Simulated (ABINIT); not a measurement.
# MoSe2 (P6_3/mmc): changed settings of a GW run in ABINIT, part 2 of 2

What do changed inputs do to GW on MoSe2 (P6_3/mmc)?

ABINIT 10.8.3; PBE and many-body steps on it, plane waves. Known limits of the many-body steps: not at the basis limit; exchange with frozen shells missing; no spin-orbit coupling; coarse k mesh.

So far. Step 4 (No symmetry in the self-energy): Against G0W0 in ABINIT (3×3×1 mesh, 120 bands, screening to 108.8 eV, Godby-Needs plasmon pole), the gap moves by +0.000 eV. Step 5 (Broadening of the poles): Against G0W0 in ABINIT (3×3×1 mesh, 120 bands, screening to 108.8 eV, Godby-Needs plasmon pole), the gap moves by +0.000 eV.

The database entry behind the starting cell has ideal inner coordinates that were not refined, so it need not match the best structure at ambient conditions.

## 6. Smaller part of the screening matrix

Level of this step: G0W0 on PBE, plane waves, norm-conserving pseudopotentials (ABINIT).

run.abi reads:

```
acell 3*1.0 Angstrom
rprim 
  3.287999999975 0.000000000006 0.000000000000
  -1.643999999993 2.847491527619 0.000000000000
  0.000000000000 0.000000000000 12.900000000000
ntypat 2
znucl 42 34
natom 6
typat 1 1 2 2 2 2
xred 
  0.333333333333 0.666666666667 0.250000000000
  0.666666666667 0.333333333333 0.750000000000
  0.333333333333 0.666666666667 0.625000000000
  0.666666666667 0.333333333333 0.125000000000
  0.333333333333 0.666666666667 0.875000000000
  0.666666666667 0.333333333333 0.375000000000
pp_dirpath "pseudos"
pseudos "Mo.upf, Se.upf"
ecut 39
ngkpt 3 3 1
nshiftk 1
shiftk 0 0 0
kptopt 1
chksymbreak 0
istwfk *1
occopt 1
irdwfk 1
optdriver 4
nband 120
gwcalctyp 0
ecutsigx 39
symsigma 1
nkptgw 2
kptgw 
  0.0000000000 0.0000000000 0.0000000000
  0.3333333333 0.3333333333 0.0000000000
bdgw 
  45 48
  45 48
ecuteps 2
irdscr 1
ppmodel 1
indata_prefix "in"
outdata_prefix "out"
tmpdata_prefix "tmp"
```

Launch:

```bash
$ OMP_NUM_THREADS=1 mpirun -n 8 abinit run.abi > log
```

The log of the run:

```text
.Version 10.8.3 of ABINIT. v10.8.2 released Aug 2026.

 Symmetries : space group P6_3/m m c (#194); Bravais hP (primitive hexag.)
[... echo of the input left out ...]
== DATASET  1 ==================================================================
-   mpi_nproc: 8, omp_nthreads: 1 (-1 if OMP is not activated)

--- !DatasetInfo
iteration_state: {dtset: 1, }
dimensions: {natom: 6, nkpt: 3, mband: 120, nsppol: 1, nspinor: 1, nspden: 1, mpw: 9531, }
cutoff_energies: {ecut:  39.0, pawecutdg:  -1.0, }
electrons: {nelect:   9.20000000E+01, charge:   0.00000000E+00, occopt:   1.00000000E+00, tsmear:   1.00000000E-02, }

 SIGMA: Calculation of the GW corrections

 Based on a program developped by R.W. Godby, V. Olevano, G. Onida, and L. Reining.
 Incorporated in ABINIT by V. Olevano, G.-M. Rignanese, and M. Torrent.
.Using double precision arithmetic ; gwpc =  8

[... cell and pseudopotentials left out ...]
--------------------------------------------------------------------------------

 ==== K-mesh for the wavefunctions ====
 Number of points in the irreducible wedge :     3
[... list of points left out ...]
 Together with 24 symmetry operations and time-reversal symmetry
 yields     9 points in the full Brillouin Zone.

 ==== Q-mesh for screening function ====
 Number of points in the irreducible wedge :     3
[... list of points left out ...]
 Together with 24 symmetry operations and time-reversal symmetry
 yields     9 points in the full Brillouin Zone.

 vcoul_init : cutoff-mode = AUXILIARY_FUNCTION
 q-points for optical limit:   1
     1)      0.000010    0.000020    0.000030
 setmesh: FFT mesh size selected  =    32x   32x  144
          total number of points  =       147456

 Number of electrons calculated from density =   92.0000; Expected =   92.0000
[...]
number of omega for Sigma on real axis              0
 max omega for Sigma on real axis  [eV]           0.00
 zcut for avoiding poles [eV]                     0.10

 EPSILON^-1 parameters (SCR file):
 dimension of the eps^-1 matrix on file            303
 dimension of the eps^-1 matrix used                93
 number of plane-waves for wavefunctions          9531
 number of bands                                   120
 number of q-points in IBZ                           3
 number of frequencies                               2
 number of real frequencies                          1
 number of imag frequencies                          1

 matrix elements of self-energy operator (all in [eV])

 Perturbative Calculation

--- !SelfEnergy_ee
iteration_state: {dtset: 1, }
kpoint     : [   0.000,    0.000,    0.000, ]
spin       : 1
KS_gap     :    2.404
QP_gap     :    2.456
Delta_QP_KS:    0.053
data: !SigmaeeData |
     Band     E0 <VxcDFT>   SigX SigC(E0)      Z dSigC/dE  Sig(E)    E-E0       E
       45   7.224 -14.273 -17.960   2.826   0.806  -0.241 -14.967  -0.694   6.531
       46   8.099 -16.731 -17.948   1.646   0.793  -0.261 -16.391   0.340   8.439
       47  10.503 -15.998 -12.335  -3.172   0.801  -0.248 -15.605   0.393  10.896
[...]
--- !SelfEnergy_ee
iteration_state: {dtset: 1, }
kpoint     : [   0.333,    0.333,    0.000, ]
spin       : 1
KS_gap     :    1.376
QP_gap     :    2.076
Delta_QP_KS:    0.700
data: !SigmaeeData |
     Band     E0 <VxcDFT>   SigX SigC(E0)      Z dSigC/dE  Sig(E)    E-E0       E
[...]
47   8.982 -17.492 -12.803  -3.338   0.787  -0.270 -16.428   1.064  10.047
       48   8.982 -17.492 -12.803  -3.338   0.787  -0.270 -16.428   1.064  10.047

== END DATASET(S) ==============================================================
================================================================================

 -outvars: echo values of variables after computation  --------
           etotal      0.0000000000E+00
            nband         120
             nkpt           3
          spgroup         194
 [... the other variables as echoed above ...]

 Calculation completed.
```

It took 6.2 s on 8 MPI ranks of Arm Neoverse V1, shared host; peak memory 1.5 GiB; 49 s of CPU time.

This step gave:

```
G0W0 gap on the points computed              : 1.608 eV
starting gap on the mesh                     : 0.8833 eV
k of the valence top                         : 0, 0, 0
k of the conduction bottom                   : 0.3333, 0.3333, 0
Z at the valence top                         : 0.793
Z at the conduction bottom                   : 0.787
least direct G0W0 gap on the computed points : 2.076 eV
```

## 7. Scissors in G

Changes to run.abi since step 6:

```diff
@@ -39,5 +39,6 @@
   45 48
-ecuteps 2
+ecuteps 4
 irdscr 1
 ppmodel 1
+mbpt_sciss 0.5 eV
 indata_prefix "in"
```

The log of the run:

```text
.Version 10.8.3 of ABINIT. v10.8.2 released Aug 2026.

 Symmetries : space group P6_3/m m c (#194); Bravais hP (primitive hexag.)
[... echo of the input left out ...]
== DATASET  1 ==================================================================
-   mpi_nproc: 8, omp_nthreads: 1 (-1 if OMP is not activated)

--- !DatasetInfo
iteration_state: {dtset: 1, }
dimensions: {natom: 6, nkpt: 3, mband: 120, nsppol: 1, nspinor: 1, nspden: 1, mpw: 9531, }
cutoff_energies: {ecut:  39.0, pawecutdg:  -1.0, }
electrons: {nelect:   9.20000000E+01, charge:   0.00000000E+00, occopt:   1.00000000E+00, tsmear:   1.00000000E-02, }

 SIGMA: Calculation of the GW corrections

 Based on a program developped by R.W. Godby, V. Olevano, G. Onida, and L. Reining.
 Incorporated in ABINIT by V. Olevano, G.-M. Rignanese, and M. Torrent.
.Using double precision arithmetic ; gwpc =  8

[... cell and pseudopotentials left out ...]
--------------------------------------------------------------------------------

 ==== K-mesh for the wavefunctions ====
 Number of points in the irreducible wedge :     3
[... list of points left out ...]
 Together with 24 symmetry operations and time-reversal symmetry
 yields     9 points in the full Brillouin Zone.

 ==== Q-mesh for screening function ====
 Number of points in the irreducible wedge :     3
[... list of points left out ...]
 Together with 24 symmetry operations and time-reversal symmetry
 yields     9 points in the full Brillouin Zone.

 vcoul_init : cutoff-mode = AUXILIARY_FUNCTION
 q-points for optical limit:   1
     1)      0.000010    0.000020    0.000030
 setmesh: FFT mesh size selected  =    32x   32x  144
          total number of points  =       147456

 Number of electrons calculated from density =   92.0000; Expected =   92.0000
[...]
max omega for Sigma on real axis  [eV]           0.00
 zcut for avoiding poles [eV]                     0.10
 scissor energy [eV]                              0.50

 EPSILON^-1 parameters (SCR file):
 dimension of the eps^-1 matrix on file            303
 dimension of the eps^-1 matrix used               303
 number of plane-waves for wavefunctions          9531
 number of bands                                   120
 number of q-points in IBZ                           3
 number of frequencies                               2
 number of real frequencies                          1
 number of imag frequencies                          1

 matrix elements of self-energy operator (all in [eV])

 Perturbative Calculation

--- !SelfEnergy_ee
iteration_state: {dtset: 1, }
kpoint     : [   0.000,    0.000,    0.000, ]
spin       : 1
KS_gap     :    2.404
QP_gap     :    2.569
Delta_QP_KS:    0.165
data: !SigmaeeData |
     Band     E0 <VxcDFT>   SigX SigC(E0)      Z dSigC/dE  Sig(E)    E-E0       E
       45   7.224 -14.273 -17.960   2.823   0.801  -0.249 -14.965  -0.692   6.532
       46   8.099 -16.731 -17.948   1.646   0.787  -0.271 -16.394   0.338   8.436
       47  10.503 -15.998 -12.335  -3.159   0.795  -0.257 -15.495   0.502  11.005
[...]
--- !SelfEnergy_ee
iteration_state: {dtset: 1, }
kpoint     : [   0.333,    0.333,    0.000, ]
spin       : 1
KS_gap     :    1.376
QP_gap     :    2.118
Delta_QP_KS:    0.742
data: !SigmaeeData |
     Band     E0 <VxcDFT>   SigX SigC(E0)      Z dSigC/dE  Sig(E)    E-E0       E
[...]
47   8.982 -17.492 -12.803  -3.345   0.780  -0.282 -16.333   1.159  10.141
       48   8.982 -17.492 -12.803  -3.345   0.780  -0.282 -16.333   1.159  10.141

== END DATASET(S) ==============================================================
================================================================================

 -outvars: echo values of variables after computation  --------
           etotal      0.0000000000E+00
            nband         120
             nkpt           3
          spgroup         194
 [... the other variables as echoed above ...]

 Calculation completed.
```

Wall time 7.8 s (8 MPI ranks); peak memory 1.7 GiB; 62 s of CPU time.

Numbers from this step:

```yaml
g0w0_gap_on_the_points_computed: 1.705 eV
starting_gap_on_the_mesh: 0.8833 eV
k_of_the_valence_top: 0, 0, 0
k_of_the_conduction_bottom: 0.3333, 0.3333, 0
z_at_the_valence_top: 0.787
z_at_the_conduction_bottom: 0.78
least_direct_g0w0_gap_on_the_computed_points: 2.118 eV
```

## 8. Screening cutoff above the file's

Changes to run.abi since step 7:

```diff
@@ -39,6 +39,5 @@
   45 48
-ecuteps 4
+ecuteps 16
 irdscr 1
 ppmodel 1
-mbpt_sciss 0.5 eV
 indata_prefix "in"
```

The log of the run:

```text
.Version 10.8.3 of ABINIT. v10.8.2 released Aug 2026.

 Symmetries : space group P6_3/m m c (#194); Bravais hP (primitive hexag.)
[... echo of the input left out ...]
== DATASET  1 ==================================================================
-   mpi_nproc: 8, omp_nthreads: 1 (-1 if OMP is not activated)

--- !DatasetInfo
iteration_state: {dtset: 1, }
dimensions: {natom: 6, nkpt: 3, mband: 120, nsppol: 1, nspinor: 1, nspden: 1, mpw: 9531, }
cutoff_energies: {ecut:  39.0, pawecutdg:  -1.0, }
electrons: {nelect:   9.20000000E+01, charge:   0.00000000E+00, occopt:   1.00000000E+00, tsmear:   1.00000000E-02, }

 SIGMA: Calculation of the GW corrections

 Based on a program developped by R.W. Godby, V. Olevano, G. Onida, and L. Reining.
 Incorporated in ABINIT by V. Olevano, G.-M. Rignanese, and M. Torrent.
.Using double precision arithmetic ; gwpc =  8

[... cell and pseudopotentials left out ...]
--------------------------------------------------------------------------------

 ==== K-mesh for the wavefunctions ====
 Number of points in the irreducible wedge :     3
[... list of points left out ...]
 Together with 24 symmetry operations and time-reversal symmetry
 yields     9 points in the full Brillouin Zone.

 ==== Q-mesh for screening function ====
 Number of points in the irreducible wedge :     3
[... list of points left out ...]
 Together with 24 symmetry operations and time-reversal symmetry
 yields     9 points in the full Brillouin Zone.

 vcoul_init : cutoff-mode = AUXILIARY_FUNCTION
 q-points for optical limit:   1
     1)      0.000010    0.000020    0.000030
 setmesh: FFT mesh size selected  =    32x   32x  144
          total number of points  =       147456

 Number of electrons calculated from density =   92.0000; Expected =   92.0000
[...]
number of omega for Sigma on real axis              0
 max omega for Sigma on real axis  [eV]           0.00
 zcut for avoiding poles [eV]                     0.10

 EPSILON^-1 parameters (SCR file):
 dimension of the eps^-1 matrix on file            303
 dimension of the eps^-1 matrix used               303
 number of plane-waves for wavefunctions          9531
 number of bands                                   120
 number of q-points in IBZ                           3
 number of frequencies                               2
 number of real frequencies                          1
 number of imag frequencies                          1

 matrix elements of self-energy operator (all in [eV])

 Perturbative Calculation

--- !SelfEnergy_ee
iteration_state: {dtset: 1, }
kpoint     : [   0.000,    0.000,    0.000, ]
spin       : 1
KS_gap     :    2.404
QP_gap     :    2.526
Delta_QP_KS:    0.122
data: !SigmaeeData |
     Band     E0 <VxcDFT>   SigX SigC(E0)      Z dSigC/dE  Sig(E)    E-E0       E
       45   7.224 -14.273 -17.960   2.795   0.800  -0.250 -14.987  -0.714   6.511
       46   8.099 -16.731 -17.948   1.600   0.785  -0.275 -16.431   0.301   8.399
       47  10.503 -15.998 -12.335  -3.131   0.794  -0.259 -15.575   0.422  10.925
[...]
--- !SelfEnergy_ee
iteration_state: {dtset: 1, }
kpoint     : [   0.333,    0.333,    0.000, ]
spin       : 1
KS_gap     :    1.376
QP_gap     :    2.067
Delta_QP_KS:    0.692
data: !SigmaeeData |
     Band     E0 <VxcDFT>   SigX SigC(E0)      Z dSigC/dE  Sig(E)    E-E0       E
[...]
47   8.982 -17.492 -12.803  -3.311   0.778  -0.285 -16.419   1.073  10.056
       48   8.982 -17.492 -12.803  -3.311   0.778  -0.285 -16.419   1.073  10.056

== END DATASET(S) ==============================================================
================================================================================

 -outvars: echo values of variables after computation  --------
           etotal      0.0000000000E+00
            nband         120
             nkpt           3
          spgroup         194
 [... the other variables as echoed above ...]

 Calculation completed.
```

Wall time 7.8 s (8 MPI ranks); peak memory 1.7 GiB.

The run ended normally, though the input holds a fault or crude settings.

The fault put into this input: screening cutoff above the file's. It printed a gap of 1.66 eV, the value of the sound run: the program fell back on what its files hold, so an unchanged gap is no proof of convergence.

## 9. A keyword of another program

Changes to run.abi since step 8:

```diff
@@ -39,5 +39,6 @@
   45 48
-ecuteps 16
+ecuteps 4
 irdscr 1
 ppmodel 1
+ENCUTGW 100
 indata_prefix "in"
```

The log of the run:

```text
.Version 10.8.3 of ABINIT. v10.8.2 released Aug 2026.

 Symmetries : space group P6_3/m m c (#194); Bravais hP (primitive hexag.)
================================================================================
 Values of the parameters that define the memory need of the present run
     intxc =       0    ionmov =       0      iscf =       7    lmnmax =       6
     lnmax =       6     mgfft =     144  mpssoang =       3    mqgrid =    6854
     natom =       6  nloc_mem =       1    nspden =       1   nspinor =       1
    nsppol =       1      nsym =      24    n1xccc =    2501    ntypat =       2
    occopt =       1   xclevel =       2
-    mband =         120        mffmem =           1         mkmem =           1
       mpw =        9531          nfft =      186624          nkpt =           3
================================================================================
  Rough estimation (10% accuracy) of disk space for files :
================================================================================

--------------------------------------------------------------------------------
------------- Echo of variables that govern the present computation ------------
--------------------------------------------------------------------------------
 -outvars: echo values of preprocessed input variables --------
            acell      1.8897261259E+00  1.8897261259E+00  1.8897261259E+00 Bohr

             bdgw          45      48      45      48
      chksymbreak           0
             ecut      3.90000000E+01 Hartree
          ecuteps      4.00000000E+00 Hartree
         ecutsigx      3.90000000E+01 Hartree
          ecutwfn      3.90000000E+01 Hartree
-          fftalg         312
           irdscr           1
           irdwfk           1

[...]
npweps         303
          npwsigx        9531
           npwwfn        9531
             nsym          24
           ntypat           2
              occ      2.000000  2.000000  2.000000  2.000000  2.000000  2.000000
                       2.000000  2.000000  2.000000  2.000000  2.000000  2.000000
                       2.000000  2.000000  2.000000  2.000000  2.000000  2.000000
                       2.000000  2.000000  2.000000  2.000000  2.000000  2.000000
[...]
[... 9 further rows ...]
                       0.000000  0.000000  0.000000  0.000000  0.000000  0.000000
                       0.000000  0.000000  0.000000  0.000000  0.000000  0.000000
        optdriver           4
            rprim      3.2880000000E+00  6.0000000000E-12  0.0000000000E+00
[...]
spgroup         194

             xred      3.3333333333E-01  6.6666666667E-01  2.5000000000E-01
[...]
3.3333333333E-01  6.6666666667E-01  8.7500000000E-01
                       6.6666666667E-01  3.3333333333E-01  3.7500000000E-01
            znucl       42.00000   34.00000

================================================================================

 chkinp: Checking input parameters for consistency.

--- !ERROR
message: |
    Found token: `ENCUTGW` in the input file.
    This name is not one of the registered input variable names (see
    Action: check your input file. Perhaps you mistyped the input variable,
    or specified "img", although this was not permitted for this input variable.

--- !ERROR
message: |
    Found token: `ENCUTGW` in the input file.
    This name is not one of the registered input variable names (see
    Action: check your input file. Perhaps you mistyped the input variable,
    or specified "img", although this was not permitted for this input variable.

--- from the log ---
Found token: `ENCUTGW` in the input file.
    This name is not one of the registered input variable names (see
    Action: check your input file. Perhaps you mistyped the input variable,
    or specified "img", although this was not permitted for this input variable.
```

Elapsed: 0.71 s, on 8 MPI ranks; peak memory 0.05 GiB.

The run stopped with an error after 0.71 s.

The program's words: Found token: `ENCUTGW` in the input file. This name is not one of the registered input variable names (see Action: check your input file. Perhaps you mistyped the input variable, or specified "img", although this was not permitted for this input variable.

The fault put into this input: a keyword of another program.

## 10. The runs together

Times are wall times on 8 MPI ranks of Arm Neoverse V1, shared host, good to a factor of about two. A run's time includes the screening step that it read.

```tsv
run	mesh	bands	screening cutoff (eV)	DFT gap (eV)	gap on the mesh (eV)	direct (eV)	ε∞ used	time
base	3×3×1	120	108.8	0.883	1.657	2.068	18.65	29 s
no symmetry in the self-energy	3×3×1	120	108.8	0.883	1.657	2.068	18.65	33 s
broadening of the poles	3×3×1	120	108.8	0.883	1.657	2.068	18.65	29 s
smaller part of the screening matrix	3×3×1	120	54.4	0.883	1.608	2.076	18.65	28 s
scissors in G	3×3×1	120	108.8	0.883	1.705	2.118	18.65	29 s
```

## 11. Results

| Quantity | Value |
| --- | --- |
| base | 1.657 eV |
| no symmetry in the self-energy | 1.657 eV |
| broadening of the poles | 1.657 eV |
| smaller part of the screening matrix | 1.608 eV |
| scissors in G | 1.705 eV |
| known limits | not at the basis limit; exchange with frozen shells missing; no spin-orbit coupling; coarse k mesh |

In words: No symmetry in the self-energy: no change against base (keys changed: symsigma). Broadening of the poles: no change against base (keys changed: zcut). Smaller part of the screening matrix: −0.049 eV against base (keys changed: ecuteps). Scissors in G: +0.048 eV against base (keys changed: mbpt_sciss). Bands and cutoff are finite, so the gap is not at the basis limit. The miss can reach some tenths of an eV and take either sign; the mesh is an error of its own. In the G0W0 runs levels were corrected at 2 k points alone, so a gap called «on the mesh» is the least over those, and an edge elsewhere would be missed. The 3×3×1 mesh is coarse for this cell, which bears on the long-range parts of exchange and screening. The norm-conserving file of at least one element keeps a d shell over frozen s and p shells of the same row. Exchange with those shells is missing from the self-energy, an error of 0.3 to 0.9 eV in cases checked, whose sign depends on which edge lies on those atoms. The many-body steps are scalar-relativistic: spin-orbit coupling is not in them.

[Paths, hosts, dates, memory and timing lines, banners, echoed tables and standing remarks are left out of the program output.]

[Logs are printed without paths, hosts, clocks, repeated set-up lines and the standing remarks that a program may print on its own settings, such as how far it seeks lower states.]

[Runs of the session that timed out or met a known fault of the program may be left out.]

[Hosts, paths, dates, database ids (printed as entryN), source tags and the programs' standing remarks are cut or masked in the printed files.]

[G0W0 gaps are taken among the corrected bands and points alone; a level outside them can change the order at an edge.]

[Where the unnamed code stands beside ABINIT at settings called matched, ABINIT's density can come from a denser mesh and the files from another edition; pairs whose starting gaps differed by over 0.03 eV were left out, so agreement reads better than it is.]
